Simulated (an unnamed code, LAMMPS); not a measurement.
# Liquid dimethylformamide at 298 K (108 atoms): a short ab initio trajectory

Aim: follow liquid dimethylformamide at 298 K (108 atoms) for a short time with forces from DFT, then look at structure and electrons in the last frame.

Main program and level: unnamed code; Kohn-Sham DFT, PBEsol, PAW (set soft_2), plane waves.

Report form: the programs' logs are mostly left out.

**1. The structure**

The cell holds 108 atoms: 27 C, 9 N, 9 O and 63 H. Its edges and angles: a = 10.496 Å, b = 10.496 Å, c = 10.496 Å, α = 90.0°, β = 90.0°, γ = 90.0°. 9 dimethylformamide placed at random, at 0.945 g/cm³; overlaps pushed apart, then 10 ps at 398 K with MMFF94 bonds, angles, torsions, charges and radii (Halgren, J. Comput. Chem. 17, 490 (1996)) in harmonic and 12-6 forms. Snapshot after 20 ps at 298 K and fixed volume.

What the set-up can't give: The network of contacts between molecules at the start is that of the classical potential that made the cell. The functional has no dispersion term, which matters for the binding between molecules or layers. The density was typed from a rule of thumb and may lie off the real one at this temperature. The Brillouin zone is sampled at Γ only, in a cell whose shortest periodic width is 10 Å.

**2. How the cell was made**

A classical potential supplies the starting structure, since it reaches far longer times than DFT.

This step: classical MD, MMFF94 bonds, angles, torsions, charges and radii (Halgren, J. Comput. Chem. 17, 490 (1996)) in harmonic and 12-6 forms (LAMMPS 22 Jul 2025 - Update 4).

File in.lmp:

```
# liquid dimethylformamide
units real
atom_style full
boundary p p p
bond_style harmonic
angle_style harmonic
dihedral_style opls
improper_style harmonic
special_bonds lj 0 0 0.5 coul 0 0 0.75
read_data data.lmp
neigh_modify delay 0 every 1 check yes one 4000
comm_modify cutoff 12.0
timestep 0.5
thermo_style custom step time temp pe press density
thermo_modify norm yes
# push overlapping molecules apart
pair_style soft 2.6
pair_coeff * * 0.0
variable a equal ramp(1,60)
fix ad all adapt 1 pair soft a * * v_a
velocity all create 398 288164 mom yes dist gaussian
fix lim all nve/limit 0.03
fix lan all langevin 398 398 50 288165 zero yes
thermo 1000
run 3000 post no
unfix ad
pair_style lj/cut/coul/long 9.0
pair_modify mix arithmetic tail yes
pair_coeff 1 1 0.0678 3.3680   # C
pair_coeff 2 2 0.0721 3.3270   # N
pair_coeff 3 3 0.0678 3.4070   # C
pair_coeff 4 4 0.0763 2.9870   # O
pair_coeff 5 5 0.0216 2.5400   # H
kspace_style pppm 1.0e-4
# [... 17 lines left out ...]
compute msd all msd com yes
thermo 5000
fix md all nvt temp 298 298 100
run 20000 post no
print "== T298: mean square displacement over the hold $(c_msd[4]:%.2f) A^2"
unfix md
uncompute msd
write_dump all custom T298.dump id type xs ys zs modify sort id
```

Run with:

```sh
> lmp -in in.lmp -log none -nocite
```

The input also reads data.lmp (atoms, bonds and types; not printed here).

**3. Single point at the start**

A single point comes first, to see the forces before anything moves.

File input.yaml:

```yaml
crystal:
  lattice:
    - [10.49648, 0.0, 0.0]
    - [0.0, 10.49648, 0.0]
    - [0.0, 0.0, 10.49648]
  atoms:
    - { symbol: C, position: [0.35946, 0.25934, 0.84214] }
    - { symbol: "N", position: [0.2707, 0.16166, 0.82033] }
    - { symbol: C, position: [0.17466, 0.13096, 0.91555] }
    - { symbol: C, position: [0.25878, 0.10715, 0.69921] }
    - { symbol: O, position: [0.16868, 0.04164, 0.67559] }
    - { symbol: H, position: [0.44253, 0.21854, 0.88771] }
    - { symbol: H, position: [0.38829, 0.29714, 0.74903] }
    - { symbol: H, position: [0.3198, 0.33414, 0.89935] }
    - { symbol: H, position: [0.21527, 0.11348, 0.00494] }
    - { symbol: H, position: [0.11595, 0.21866, 0.921] }
    - { symbol: H, position: [0.11409, 0.05403, 0.88712] }
    - { symbol: H, position: [0.33851, 0.12818, 0.63417] }
    - { symbol: C, position: [0.47249, 0.97711, 0.05797] }
    - { symbol: "N", position: [0.45233, 0.01712, 0.1889] }
    - { symbol: C, position: [0.55482, 0.07651, 0.25751] }
    - { symbol: C, position: [0.3499, 0.9685, 0.25192] }
    - { symbol: O, position: [0.32876, 0.97993, 0.36966] }
    - { symbol: H, position: [0.52799, 0.04649, 0.00905] }
    - { symbol: H, position: [0.51819, 0.88887, 0.06647] }
    - { symbol: H, position: [0.38118, 0.97258, 0.00059] }
    - { symbol: H, position: [0.57717, 0.16115, 0.20539] }
    - { symbol: H, position: [0.52675, 0.10602, 0.35188] }
    - { symbol: H, position: [0.63635, 0.0116, 0.26863] }
    - { symbol: H, position: [0.28675, 0.92864, 0.18764] }
    - { symbol: C, position: [0.50105, 0.63355, 0.34321] }
    - { symbol: "N", position: [0.43296, 0.54285, 0.2673] }
    - { symbol: C, position: [0.46444, 0.41371, 0.28152] }
    - { symbol: C, position: [0.34214, 0.57728, 0.1858] }
    - { symbol: O, position: [0.28788, 0.49638, 0.12462] }
    - { symbol: H, position: [0.54686, 0.59583, 0.43398] }
    - { symbol: H, position: [0.56495, 0.6871, 0.28444] }
    - { symbol: H, position: [0.42333, 0.70417, 0.37004] }
    - { symbol: H, position: [0.45521, 0.39194, 0.382] }
    - { symbol: H, position: [0.39927, 0.34648, 0.23347] }
    - { symbol: H, position: [0.56168, 0.39865, 0.25722] }
    - { symbol: H, position: [0.33936, 0.68319, 0.16625] }
    - { symbol: C, position: [0.1342, 0.37495, 0.42809] }
    - { symbol: "N", position: [0.01774, 0.37605, 0.50522] }
    - { symbol: C, position: [0.0057, 0.28904, 0.60864] }
    - { symbol: C, position: [0.9133, 0.45118, 0.4672] }
    - { symbol: O, position: [0.80442, 0.44155, 0.49964] }
    - { symbol: H, position: [0.14684, 0.45968, 0.36944] }
    - { symbol: H, position: [0.21518, 0.35732, 0.49224] }
    - { symbol: H, position: [0.13054, 0.29116, 0.36322] }
    - { symbol: H, position: [0.91465, 0.31752, 0.66222] }
    - { symbol: H, position: [0.01411, 0.18698, 0.57831] }
    - { symbol: H, position: [0.07629, 0.31229, 0.68965] }
    - { symbol: H, position: [0.93498, 0.52427, 0.38777] }
    - { symbol: C, position: [0.36714, 0.76693, 0.78697] }
    - { symbol: "N", position: [0.29856, 0.6766, 0.71437] }
    - { symbol: C, position: [0.28338, 0.54694, 0.76025] }
    - { symbol: C, position: [0.23344, 0.71678, 0.60885] }
    - { symbol: O, position: [0.16212, 0.64714, 0.54309] }
    - { symbol: H, position: [0.39688, 0.72928, 0.88564] }
    - { symbol: H, position: [0.44823, 0.80999, 0.7391] }
    - { symbol: H, position: [0.31081, 0.85182, 0.79635] }
    - { symbol: H, position: [0.24466, 0.48554, 0.67831] }
    - { symbol: H, position: [0.37859, 0.5321, 0.79772] }
    - { symbol: H, position: [0.20814, 0.55409, 0.83479] }
    - { symbol: H, position: [0.24653, 0.81826, 0.58234] }
    - { symbol: C, position: [0.76949, 0.49561, 0.09493] }
    - { symbol: "N", position: [0.87888, 0.41508, 0.06071] }
    - { symbol: C, position: [0.98772, 0.47175, 0.00852] }
    - { symbol: C, position: [0.88022, 0.2905, 0.1004] }
    - { symbol: O, position: [0.95784, 0.2043, 0.07998] }
    - { symbol: H, position: [0.68126, 0.43767, 0.11482] }
    - { symbol: H, position: [0.80128, 0.54973, 0.17068] }
    - { symbol: H, position: [0.73862, 0.56097, 0.01817] }
    - { symbol: H, position: [0.9581, 0.51557, 0.91465] }
    - { symbol: H, position: [0.01572, 0.55247, 0.07594] }
    - { symbol: H, position: [0.06412, 0.3983, 0.01339] }
    - { symbol: H, position: [0.79802, 0.26303, 0.14816] }
    - { symbol: C, position: [0.80981, 0.1611, 0.8451] }
    - { symbol: "N", position: [0.74796, 0.14555, 0.72029] }
    - { symbol: C, position: [0.76445, 0.02374, 0.66241] }
    - { symbol: C, position: [0.65381, 0.22008, 0.66858] }
    - { symbol: O, position: [0.59185, 0.201, 0.57238] }
    - { symbol: H, position: [0.74508, 0.11951, 0.91154] }
    [... 24 atom lines left out ...]
    - { symbol: H, position: [0.00962, 0.9959, 0.40678] }
    - { symbol: H, position: [0.10712, 0.04429, 0.27544] }
    - { symbol: H, position: [0.03865, 0.77915, 0.4168] }
    - { symbol: H, position: [0.02888, 0.67926, 0.27586] }
    - { symbol: H, position: [0.1644, 0.76894, 0.31869] }
    - { symbol: H, position: [0.98222, 0.94584, 0.07576] }
kpoints:
  mp_grid: { grid: [1, 1, 1] }
hamiltonian:
  xc: pbesol
scf:
  occupations: { method: gaussian, width: 0.025 }
output:
  forces: true
```

Run with:

```sh
> dft run input.yaml --threads 4 --pin off --max-ram 8192MiB --backend cpu --events-out ev --progress --plain --runs-dir out
```

It took 5.4 s on 4 threads of Arm Neoverse V2, shared host; peak memory 1.1 GiB.

Numbers from this run:

| Quantity | Value |
| --- | --- |
| free energy | -16104.1665 eV |
| free energy per atom | -149.1127 eV/atom |
| SCF cycles | 11 |
| r.m.s. force component | 0.9983 eV/Å |
| longest force | 4.438 eV/Å |
| Fermi energy | 1.284 eV |

The r.m.s. force component of 1.00 eV/Å sets the starting point.

Neighbours are counted within 1.34 Å (H-C), 1.79 Å (C-N), 1.68 Å (C-O).

Length of the force by element and coordination:

```csv
element,coordination,atoms,mean length of the force (eV/Å),spread,least,most
C,all,27,2.07,0.860,0.673,4.44
C,3,9,2.56,1.08,1.27,4.44
C,4,18,1.82,0.584,0.673,2.94
H,all,63,1.10,0.715,0.119,3.16
N,all,9,1.89,0.790,0.560,2.87
O,all,9,2.03,0.687,0.863,2.89
```

**4. Dynamics at 298 K**

A Langevin thermostat couples each atom to a heat bath, at the price of damped dynamics. The time step is 0.5 fs, short enough for the stretching of bonds to hydrogen.

Edit input.yaml of step 3 so:

```diff
@@ -15 +15,8 @@
   forces: true
+md:
+  timestep: 0.5
+  n_steps: 400
+  ensemble: nvt_langevin
+  temperature: 298
+  initial_velocities: maxwell_boltzmann
+  seed: 7249
```

Run time: 20 min. Hardware: 4 threads; peak memory 1.2 GiB.

The program notes that it switched symmetry off.

The trajectory, sampled:

```csv
time (fs),T (K),potential (meV/atom)
0.0,295,0.0
13.5,358,-7.7
26.5,317,-4.7
40.0,304,-5.0
53.5,295,-5.6
66.5,305,-10.5
80.0,312,-14.3
93.5,303,-13.4
106.5,304,-10.3
120.0,281,-10.4
133.5,301,-11.9
146.5,321,-13.2
160.0,312,-14.0
173.5,323,-17.6
186.5,298,-14.5
200.0,263,-10.9
```

Mean square displacement from the first frame to the last: C 0.24 Å², N 0.12 Å², O 0.39 Å², H 0.82 Å².

Table of mean square displacement by time lag:

```csv
time lag (fs),C (Å²),H (Å²),N (Å²),O (Å²)
0.5,1.7e-5,1.9e-4,1.5e-5,1.2e-5
4.5,0.00124,0.0124,0.00110,9.1e-4
8.5,0.00377,0.0298,0.00335,0.00295
12.5,0.00682,0.0470,0.00591,0.00571
17.0,0.0104,0.0649,0.00863,0.00939
21.0,0.0135,0.0748,0.0112,0.0132
25.0,0.0171,0.0921,0.0143,0.0174
29.5,0.0219,0.122,0.0189,0.0225
33.5,0.0265,0.151,0.0234,0.0272
37.5,0.0317,0.184,0.0277,0.0319
41.5,0.0373,0.213,0.0317,0.0368
46.0,0.0441,0.244,0.0359,0.0426
50.0,0.0502,0.276,0.0397,0.0480
54.0,0.0564,0.307,0.0437,0.0536
58.5,0.0632,0.340,0.0482,0.0600
62.5,0.0693,0.369,0.0519,0.0659
66.5,0.0755,0.393,0.0552,0.0719
70.5,0.0816,0.421,0.0585,0.0780
75.0,0.0886,0.455,0.0621,0.0850
79.0,0.0949,0.484,0.0655,0.0914
83.0,0.101,0.510,0.0688,0.0980
87.5,0.108,0.533,0.0722,0.106
91.5,0.113,0.549,0.0750,0.113
95.5,0.118,0.568,0.0779,0.119
100.0,0.124,0.590,0.0812,0.128
```

The drift taken off is the plain mean over atoms, not the centre of mass, so with hydrogen in the cell the heavy atoms' values at short lags are too large.

Over the second half of 200 fs the temperature averages 300 K with swings of 16 K r.m.s. From first frame to last H has the largest mean square displacement, 0.82 Å² at the end; the farthest move is 2.14 Å. The run spans 0.20 ps, too short for its means to be equilibrium values.

**5. Structure statistics late in the run**

The g(r) is a mean over the second half; what follows it is taken at the last frame.

Bonds before and after, by the cutoffs listed below:

```csv
pair,bonds before,bonds after,mean before (Å),mean after (Å),spread before (Å),spread after (Å)
H-C,63,63,1.094,1.114,0.033,0.030
C-N,27,27,1.421,1.418,0.039,0.059
C-O,9,9,1.225,1.240,0.027,0.021
```

Density 0.945 g/cm³, 10.71 Å³ an atom.

Mean of 14 frames. Pair distribution functions g(r), in bins of 0.2 Å:

```csv
r (Å),total,H-H,H-C,H-N,H-O,C-C,C-N
1.00,1.77,0.00,6.05,0.00,0.00,0.00,0.00
1.20,2.76,0.00,7.85,0.00,0.00,0.00,0.25
1.40,1.02,0.00,0.00,0.00,0.00,0.00,24.40
1.60,0.16,0.35,0.00,0.00,0.00,0.00,0.98
1.80,1.17,3.44,0.00,0.02,0.00,0.00,0.00
2.00,0.94,0.47,0.02,6.49,1.39,0.00,0.00
2.20,0.91,0.56,0.03,5.16,1.28,0.00,0.00
2.40,0.82,0.59,0.55,0.05,1.08,4.81,0.00
2.60,0.81,0.79,1.25,0.15,0.91,0.90,0.00
2.80,0.78,0.73,1.13,0.31,1.12,0.00,0.00
3.00,0.75,0.87,0.98,0.27,1.06,0.04,0.00
3.20,0.96,1.03,1.38,0.35,1.17,0.13,0.00
3.40,1.00,1.01,1.42,0.42,1.01,0.63,0.17
3.60,1.00,1.19,0.83,0.53,1.27,0.88,0.58
3.80,1.00,1.15,0.84,0.83,1.53,0.78,0.53
4.00,0.99,1.03,1.00,0.87,1.16,1.06,0.59
4.20,1.04,1.03,0.93,1.00,1.47,1.18,0.51
4.40,0.95,0.87,0.83,1.21,1.08,1.21,0.88
4.60,0.96,0.92,0.87,1.21,0.93,0.81,1.30
4.80,1.02,1.05,0.93,1.16,0.95,0.89,1.51
5.00,1.10,1.02,1.11,1.18,0.92,1.17,1.60
```

Bonds by pair of elements; cutoffs follow the first minimum of g(r), held within bounds set by covalent radii, and pairs that aren't listed don't count as bonded:

```csv
pair A-B,cutoff (Å),bonds,mean length (Å),spread (Å),shortest (Å),B about A,A about B
H-C,1.34,63,1.11,0.03,1.05,1,2.33
C-N,1.79,27,1.42,0.059,1.29,1,3
C-O,1.68,9,1.24,0.021,1.21,0.333,1
```

How many atoms have how many bonded neighbours:

```csv
element,mean,1,3,4
C,3.67,0,9,18
H,1,63,0,0
N,3,0,9,0
O,1,9,0,0
```

Bond angles, per cent of each kind in bins of 5°:

```csv
angle (°),H-C-N,H-C-H,C-N-C
95–100,1.6,3.7,0.0
100–105,7.9,16.7,0.0
105–110,41.3,31.5,0.0
110–115,33.3,38.9,7.4
115–120,15.9,9.3,55.6
120–125,0.0,0.0,37.0
```

Bond angles (no mean is given where the spread exceeds 20°):

```csv
angle,count,mean (°),spread (°)
H-C-N,63,110,4.4
H-C-H,54,109,4.8
C-N-C,27,119,2.9
H-C-O,9,122,3.6
N-C-O,9,124,4.1
```

Bond length by coordination (bonds to H left out):

```csv
element,coordination,atoms,mean bond length (Å)
C,3,9,1.29
C,4,18,1.45
```

First main peaks of g(r), for some of the pairs, lie near 1.8 Å (H-H), 1.1 Å (H-C), 2.1 Å (H-N), 2.1 Å (H-O), 2.4 Å (C-C) and 1.4 Å (C-N). Counting bonds as in the table, 67 % of C atoms have 4, all H atoms have 1, all N atoms have 3 and all O atoms have 1 bonded neighbour. The H-C-N angle averages 110° with a spread of 4°.

(Continued in part 2 of 2.)

[Logs are printed without paths, hosts, clocks, repeated set-up lines and the standing remarks that a program may print on its own settings, such as how far it seeks lower states.]

[Hosts, paths, dates, database ids (printed as entryN), source tags and the programs' standing remarks are cut or masked in the printed files.]

[The MMFF94 radii named for the starting cell were scaled by 0.96; in molecules described by MMFF94, hydrogen bound to N, O or S took a small fixed 12-6 site in their place.]
